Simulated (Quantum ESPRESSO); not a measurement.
# BP (F-43m): potentials for phonons, part 3 of 3

Wanted: the same phonon run on BP (F-43m) at several levels.

Quantum ESPRESSO 7.5; DFT LDA, scalar-relativistic, plane waves, PseudoDojo norm-conserving pseudopotentials.

So far. Step 6 (Modes with the sum rule): The rule moves no optical mode by more than 0.1 cm⁻¹. Step 7 (Modes along a direction of q (1 0 0)): The field moves one mode, from 821 to 829 cm⁻¹; the others stay.

### 9. Self-consistent run for the response, LDA, GBRV ultrasoft

Level of this step: DFT LDA, scalar-relativistic, plane waves, GBRV ultrasoft pseudopotentials (Quantum ESPRESSO).

File scf.in:

```
 &control
    calculation='scf',
    prefix='x',
    outdir='./tmp',
    pseudo_dir='./pseudo',
    tprnfor=.true.,
    tstress=.true.,
 /
 &system
    ibrav=0,
    nat=2,
    ntyp=2,
    ecutwfc=40.0,
    ecutrho=240.0,
    occupations='fixed',
    nbnd=6,
 /
 &electrons
    conv_thr=1.0d-12,
    mixing_beta=0.7,
    electron_maxstep=100,
 /
ATOMIC_SPECIES
 B      10.8100  B.upf
 P      30.9738  P.upf
CELL_PARAMETERS angstrom
     0.000000000    2.246576326    2.246576326
     2.246576326    0.000000000    2.246576326
     2.246576326    2.246576326    0.000000000
ATOMIC_POSITIONS crystal
 B      0.000000000   0.000000000   0.000000000
 P      0.250000000   0.250000000   0.250000000
K_POINTS automatic
 8 8 8 0 0 0
```

Command:

```console
$ OMP_NUM_THREADS=1 mpirun -n 4 pw.x -nk 4 -in scf.in > scf.out
```

The program printed:

```text
[banners, grids, parts of the stress and lines that vanish by symmetry left out]
[banner, memory and clock lines left out]
Program PWSCF v.7.5

[...]
kinetic-energy cutoff     =      40.0000  Ry
     charge density cutoff     =     240.0000  Ry
     scf convergence threshold =      1.0E-12
[...]
Exchange-correlation=  SLA  PZ   NOGX NOGC
                           (   1   1   0   0   0   0   0)
[...]
24 Sym. Ops. (no inversion) found
[...]
number of k points=    29
[...]
End of self-consistent calculation
[...]
highest occupied, lowest unoccupied level (ev):     9.4213   10.6048
!    total energy              =     -22.01025149 Ry
[...]
convergence has been achieved in  15 iterations
[...]
atom    1 type  1   force =     0.00000000   -0.00000000   -0.00000000
     atom    2 type  2   force =     0.00000000    0.00000000    0.00000000
     Total force =     0.000000     Total SCF correction =     0.000000
[...]
total   stress  (Ry/bohr**3)                   (kbar)     P=        0.19
[...]
XML data file, charge density, pseudopotentials, collected wavefunctions
```

Wall time 2.1 s (4 MPI ranks of Arm Neoverse V1, shared host); 8 s of CPU time.

Numbers from this step:

* pressure: 0.019 GPa
* gap on the k-mesh: 1.183 eV

### 10. Zone-centre response, LDA, GBRV ultrasoft

It starts from a fresh copy of the ground state of step 9.

File ph.in:

```
phonons
 &inputph
    prefix='x',
    outdir='./tmp',
    fildyn='g.dyn',
    tr2_ph=1.0d-18,
    epsil=.true.,
 /
0.000000000000 0.000000000000 0.000000000000
```

Command:

```console
$ OMP_NUM_THREADS=1 mpirun -n 4 ph.x -nk 4 -in ph.in > ph.out
```

The program printed:

```text
[banners, grids, parts of the stress and lines that vanish by symmetry left out]
[banner, memory and clock lines left out]
Program PHONON v.7.5

[...]
Exchange-correlation= PZ
                           (   1   1   0   0   0   0   0)
[...]
kinetic-energy cut-off    =      40.0000  Ry
     charge density cut-off    =     240.0000  Ry
     convergence threshold     =      1.0E-18
[...]
Exchange-correlation= PZ
                           (   1   1   0   0   0   0   0)
[...]
q = (   0.0000000   0.0000000   0.0000000 )
     25 Sym.Ops. (with q -> -q+G )
     G cutoff =  219.1400  (   9577 G-vectors)     FFT grid: ( 30, 30, 30)
     G cutoff =  146.0933  (   5209 G-vectors)  smooth grid: ( 25, 25, 25)
     number of k points=    29
[...]
Mode symmetry, T_d (-43m)  point group:
[...]
Dielectric constant
[...]
End of electric fields calculation
          Dielectric constant in cartesian axis
[...]
Ey  (        0.00000       -0.65987        0.00000 )
      Ez  (        0.00000        0.00000       -0.65987 )
           atom    2  P     Mean Z*:        0.58766
      Ex  (        0.58766        0.00000       -0.00000 )
      Ey  (       -0.00000        0.58766       -0.00000 )
      Ez  (       -0.00000       -0.00000        0.58766 )
          Effective charges Sum: Mean:       -0.07221
[...]
Effective charges (d Force / dE) in cartesian axis with asr applied:
           atom    1  B     Mean Z*:       -0.62376
[...]
atom    2  P     Mean Z*:        0.62376
[...]
q = (    0.000000000   0.000000000   0.000000000 )
[...]
freq (    1) =      -0.156119 [THz] =      -5.207556 [cm-1]
     freq (    2) =      -0.156119 [THz] =      -5.207556 [cm-1]
     freq (    3) =      -0.156119 [THz] =      -5.207556 [cm-1]
     freq (    4) =      24.606109 [THz] =     820.771441 [cm-1]
     freq (    5) =      24.606109 [THz] =     820.771441 [cm-1]
     freq (    6) =      24.606109 [THz] =     820.771441 [cm-1]
[...]
Mode symmetry, T_d (-43m)  point group:
     freq (   1-   3) =         -5.2  [cm-1]   --> T_2  G_15 P_4   I+R
     freq (   4-   6) =        820.8  [cm-1]   --> T_2  G_15 P_4   I+R
```

The job ended after 14 s (4 MPI ranks; 55 s of CPU time).

This step gave:

```
miss of the charge sum rule                                       : 0.07221 e
largest acoustic frequency at the zone centre before the sum rule : -5.21 cm⁻¹
highest optical zone-centre mode (no LO-TO term)                  : 820.8 cm⁻¹
lowest optical zone-centre mode                                   : 820.8 cm⁻¹
mean high-frequency dielectric constant                           : 9.520
largest Born charge in size (third of the trace)                  : 0.6599 e
```

Born charge (rows field, columns displacement), before the sum rule (e), principal values of the symmetric part by kind of site:

| atom | atoms with these values | low | middle | high | mean |
| --- | --- | --- | --- | --- | --- |
| B1 | 1 | -0.6599 | -0.6599 | -0.6599 | -0.6599 |
| P2 | 1 | 0.5877 | 0.5877 | 0.5877 | 0.5877 |

In full for B1:

```
-0.6599  0.0000  0.0000
 0.0000 -0.6599  0.0000
 0.0000  0.0000 -0.6599
```

The acoustic modes at Γ come out as far as 5.2 cm⁻¹ from zero, where they should vanish, a small numerical error; the Born charges miss their sum rule by 0.072 e, too much: mesh or cutoff is short for the field response.

### 11. Zone-centre analysis, LDA, GBRV ultrasoft

File dynmat.in:

```
 &input
    fildyn='g.dyn',
    asr='simple',
    fileig='dynmat.eig',
    lperm=.true.,
 /
```

Command:

```console
$ dynmat.x -in dynmat.in > dynmat.out
```

The program printed:

```text
[banners, grids, parts of the stress and lines that vanish by symmetry left out]
[banner, memory and clock lines left out]
Program DYNMAT v.7.5

     Reading Dynamical Matrix from file g.dyn
     ...Force constants read
     ...epsilon and Z* read
     A direction for q was not specified:TO-LO splitting will be absent

     Polarizability (A^3 units)
     multiply by 0.260429 for Clausius-Mossotti correction
        15.374316   -0.000000   -0.000000
        -0.000000   15.374316    0.000000
[...]
IR activities are in (D/A)^2/amu units

# mode   [cm-1]    [THz]      IR
    1      0.00    0.0000    0.0000
    2      0.00    0.0000    0.0000
    3      0.00    0.0000    0.0000
    4    820.83   24.6078    1.1202
    5    820.83   24.6078    1.1202
    6    820.83   24.6078    1.1202

Electronic dielectric permittivity tensor (relative, adimensional)
[...]
... with zone-center polar mode contributions
[...]
0.000000    9.675831    0.000000
         0.000000    0.000000    9.675831
```

Run time: 0.45 s. Hardware: 1 thread.

Numbers from this step:

```
mean static dielectric constant : 9.676
```

Unit eigenvectors of the mass-weighted matrix after the sum rule; no LO-TO term. The modes at Γ (shares of kinetic energy by element, %):

| mode | frequency (cm⁻¹) | symmetry | B % | P % |
| --- | --- | --- | --- | --- |
| 1 | 0.0 | acoustic | 26 | 74 |
| 2 | 0.0 | acoustic | 26 | 74 |
| 3 | 0.0 | acoustic | 26 | 74 |
| 4 | 820.8 | T2 | 74 | 26 |
| 5 | 820.8 | T2 | 74 | 26 |
| 6 | 820.8 | T2 | 74 | 26 |

With LDA and GBRV ultrasoft the highest optical mode lies at 821 cm⁻¹, -0.1 % from the first level, in a cell 0.4 % larger.

### 12. The LO-TO splitting (0 0 1)

File dynmat.in:

```
 &input
    fildyn='g.dyn',
    asr='simple',
    fileig='dynmat.eig',
    q(1)=0.0,
    q(2)=0.0,
    q(3)=1.0,
 /
```

Command:

```console
$ dynmat.x -in dynmat.in > dynmat.out
```

The program printed:

```text
[banner, memory and clock lines left out]
Program DYNMAT v.7.5

     Reading Dynamical Matrix from file g.dyn
     ...Force constants read
     ...epsilon and Z* read

     Polarizability (A^3 units)
     multiply by 0.260429 for Clausius-Mossotti correction
        15.374316   -0.000000   -0.000000
        -0.000000   15.374316    0.000000
        -0.000000    0.000000   15.374316

     IR activities are in (D/A)^2/amu units

# mode   [cm-1]    [THz]      IR
    1     -0.00   -0.0000    0.0000
    2      0.00    0.0000    0.0000
    3      0.00    0.0000    0.0000
    4    820.83   24.6078    1.1202
    5    820.83   24.6078    1.1202
    6    827.54   24.8091    1.1202
```

The job ended after 0.45 s (1 thread).

This step gave:

```
highest mode moved by the LO-TO term : 827.5 cm⁻¹
```

Zone-centre frequencies as printed; negative means imaginary. Modes:

| mode | frequency (cm⁻¹) |
| --- | --- |
| 1 | 0 |
| 2 | 0 |
| 3 | 0 |
| 4 | 820.8 |
| 5 | 820.8 |
| 6 | 827.5 |

The field moves one mode, from 821 to 828 cm⁻¹; the others stay.

### 13. All levels side by side

Simple sum rule. Levels:

| functional | potentials | ecutwfc (Ry) | k mesh | volume (Å³/atom) | pressure (GPa) | gap (eV) | optical mode 1 (cm⁻¹) | optical mode 2 (cm⁻¹) | optical mode 3 (cm⁻¹) | mean ε∞ | CPU time (s) |
| --- | --- | --- | --- | --- | --- | --- | --- | --- | --- | --- | --- |
| LDA | PseudoDojo norm-conserving | 76 | 8x8x8 | 11.29 | -0.04 | 1.196 | 821.4 | 821.4 | 821.4 | 9.461 | 132 |
| LDA | GBRV ultrasoft | 40 | 8x8x8 | 11.34 | 0.02 | 1.183 | 820.8 | 820.8 | 820.8 | 9.52 | 63.3 |

### 14. Outcome

```
space group after relaxation                                                            : F-43m
volume per atom                                                                         : 11.3 Å³
gap on the k-mesh                                                                       : 1.20 eV
highest optical zone-centre mode (no LO-TO term)                                        : 821.4 cm⁻¹
highest mode moved by the LO-TO term (probably not converged in the k mesh)             : 828.6 cm⁻¹
mean high-frequency dielectric constant (probably not converged in the k mesh)          : 9.46
largest Born charge in size (third of the trace) (probably not converged in the k mesh) : 0.677 e
mean static dielectric constant (probably not converged in the k mesh)                  : 9.63
imaginary optical modes at the zone centre, first level (no q mesh in this session)     : none
highest listed optical mode, LDA with PseudoDojo NC                                     : 821.4 cm⁻¹
highest listed optical mode, LDA with GBRV ultrasoft                                    : 820.8 cm⁻¹
```

In words: Counted from their means, the levels span 0.4 % in volume and 0.1 % in the highest listed mode, with one functional throughout. Left out of this account: PBE with PseudoDojo NC, since it is gradient-corrected and no frozen-mode check or second program bears its response out. What is said of the levels holds for those shown. At the LDA level the optical modes of BP (F-43m) at the zone centre (no LO-TO term) lie at 821 cm⁻¹. Along the directions run, the highest mode that the macroscopic field moves lies at 829 cm⁻¹. Lattice motion raises the mean dielectric constant from 9.461 to 9.626. The Born charges miss their sum rule by 0.073 e, a sign that the k mesh or the cutoff is short for the field response. ε∞, the Born charges and what follows from them are probably not converged in the k mesh. The Lyddane-Sachs-Teller relation holds: (ωLO/ωTO)² is 1.02 and ε₀/ε∞ is 1.02. These are harmonic frequencies at zero temperature: anharmonic shifts and linewidths and thermal expansion are left out. The LDA runs differ in the fit of the correlation energy, Perdew-Zunger in some and Perdew-Wang in others.

Calculation against experiment:

| quantity | measured | LDA PseudoDojo norm-conserving, Quantum ESPRESSO | LDA GBRV ultrasoft, Quantum ESPRESSO |
| --- | --- | --- | --- |
| lattice constant a (Å) | 4.5383 | 4.487 (-1.1 %) | 4.493 (-1.0 %) |
| Raman mode, TO at Gamma (T2), ambient … (cm⁻¹) | 794 | 821 (+3.5 %) | 821 (+3.4 %) |

Measured values from arxiv:1906.04101 (2019) and arxiv:1505.05714 (2015).

How well it matches: The lattice constant a is off by -1.1 % at LDA PseudoDojo norm-conserving, Quantum ESPRESSO: fair agreement. The Raman mode is off by +3.5 % at LDA PseudoDojo norm-conserving, Quantum ESPRESSO: fair agreement. The grades are ours: good and fair within 0.7 and 1.5 % for the lattice constant a and 3 and 7 % for the Raman mode. For lattice constants and Raman mode the calculation has a static lattice, without zero-point motion or thermal expansion (measured at up to 300 K). Limits of convergence are named above.

[Host names and launcher messages were left out of these logs when they were recorded.]

[Logs are printed without paths, hosts, clocks, repeated set-up lines and the standing remarks that a program may print on its own settings, such as how far it seeks lower states.]

[Hosts, paths, dates, database ids (printed as entryN), source tags and the programs' standing remarks are cut or masked in the printed files.]
